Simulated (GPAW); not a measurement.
Consider AgO (C2/c).

```xyz
4
Lattice="2.9260 -1.7390 0.0000 2.9260 1.7390 0.0000 -1.6524 0.0000 5.2407" Properties=species:S:1:pos:R:3 pbc="T T T"
Ag    0.6368   -0.8695    2.6203
Ag    1.4630    0.8695    0.0000
O     1.6867    1.4468    3.9305
O     2.5129   -1.4468    1.3102
```

Absorber: atom 3, with 2 Ag at 2.04 Å and 2 Ag at 2.36 Å (4-fold, site symmetry 2). Method: GPAW, LDA, excited-electron core hole (neutral cell), 12-atom cell with 5.5 Å between holes, 4×4×4 k points, dipole transitions, Gaussian full width 0.9 eV up to 4 eV, rising linearly to 3.5 eV at 25 eV.

Where do the maxima of the O K edge fall?

Main maxima up to 24 eV above the zero (height): 0.3 eV (2.02), 6.1 eV (2.25), 10.5 eV (0.92), 14.1 eV (0.97) and 22.6 eV (1.22). A K edge sees empty p states on the absorber. The total-energy difference is 532.79 eV. One term is added: -8.83 eV, since the hole is spin-paired here and a spin-polarised one costs that much less in the free atom (computed apart). The photon energy is then 523.96 eV. The functional leaves an error in such absolute values: in the free atom LDA prices this hole 4.1 eV below PBE (computed apart), and PBE is itself good to a few eV.

The O K spectrum (energy from the lowest empty level; intensity scaled to a mean of 1 over the first 20 eV; polarised curves are means over the symmetry-equivalent atoms):

```csv
E (eV),isotropic,ε ∥ x,ε ∥ y,ε ∥ z
-2.0,0.00,0.00,0.00,0.00
-1.0,0.02,0.02,0.01,0.02
0.0,1.64,2.47,1.05,1.41
1.0,0.47,0.80,0.28,0.34
2.0,0.16,0.09,0.28,0.11
3.0,0.55,0.54,0.59,0.52
4.0,1.30,1.21,1.46,1.25
5.0,1.97,1.95,2.24,1.73
6.0,2.23,2.73,2.45,1.52
7.0,1.65,2.40,1.28,1.26
8.0,0.98,1.06,0.75,1.14
9.0,0.79,0.70,0.73,0.96
10.0,0.88,0.74,0.74,1.15
11.0,0.88,0.74,0.61,1.29
12.0,0.80,0.72,0.60,1.07
13.0,0.90,0.80,0.66,1.24
14.0,0.97,0.74,0.65,1.52
15.0,0.93,0.65,0.67,1.47
16.0,0.80,0.55,0.79,1.06
17.0,0.72,0.48,0.96,0.71
18.0,0.72,0.52,1.06,0.58
19.0,0.78,0.61,1.10,0.62
20.0,0.89,0.77,1.19,0.70
21.0,1.05,1.09,1.31,0.74
22.0,1.19,1.47,1.36,0.75
23.0,1.21,1.66,1.23,0.74
24.0,1.08,1.53,1.00,0.70
25.0,0.91,1.24,0.84,0.66
26.0,0.80,0.98,0.80,0.63
27.0,0.79,0.84,0.87,0.67
28.0,0.84,0.81,0.94,0.79
29.0,0.90,0.82,0.95,0.93
30.0,0.92,0.86,0.89,1.02
31.0,0.90,0.89,0.80,1.02
32.0,0.88,0.91,0.75,0.99
```

The unit cell's mesh shows no gap over 0.35 eV. That is right for a metallic compound; for a small-gap or correlated insulator it would be the fault of the functional or of the assumed magnetic order, and the hole would be screened too well. The holes are only 5.5 Å apart, so the shape is probably not converged with cell size; no larger cell was run here. The mesh is coarse (0.32 Å⁻¹ between points), so small maxima may be mesh ripples. Lifetime broadening is put in by hand, and intensities beyond about 20 eV depend on it and on the partial waves. The structure is a published determination, not relaxed.

What the underlying runs cost (GPAW, LDA, AgO, cutoff 500 eV), all on 2 MPI ranks of Arm Neoverse V2, shared host:

| run | atoms | k-mesh | spectrum's k-mesh | empty bands | core hole | wall time |
| --- | --- | --- | --- | --- | --- | --- |
| SCF | 4 | 8×8×5 | – | – | – | 47 s |
| core-level spectrum | 12 | 3×4×4 | 4×4×4 | 98 | XCH | 6.3 min |

[Banner, clock and machine lines of the logs are left out without a mark of their own.]

[Logs are printed without paths, hosts, clocks, repeated set-up lines and the standing remarks that a program may print on its own settings, such as how far it seeks lower states.]

[Hosts, paths, dates, database ids (printed as entryN), source tags and the programs' standing remarks are cut or masked in the printed files.]

[Lists of maxima count a maximum above −3 eV only where it reaches 4 % of the highest in the window and stands out from its surroundings by 2 % of it (1.5 % where it reaches 55 %); shoulders and weaker maxima are passed over, and of the rest the first, up to two pre-edge ones and the few strongest are named.]
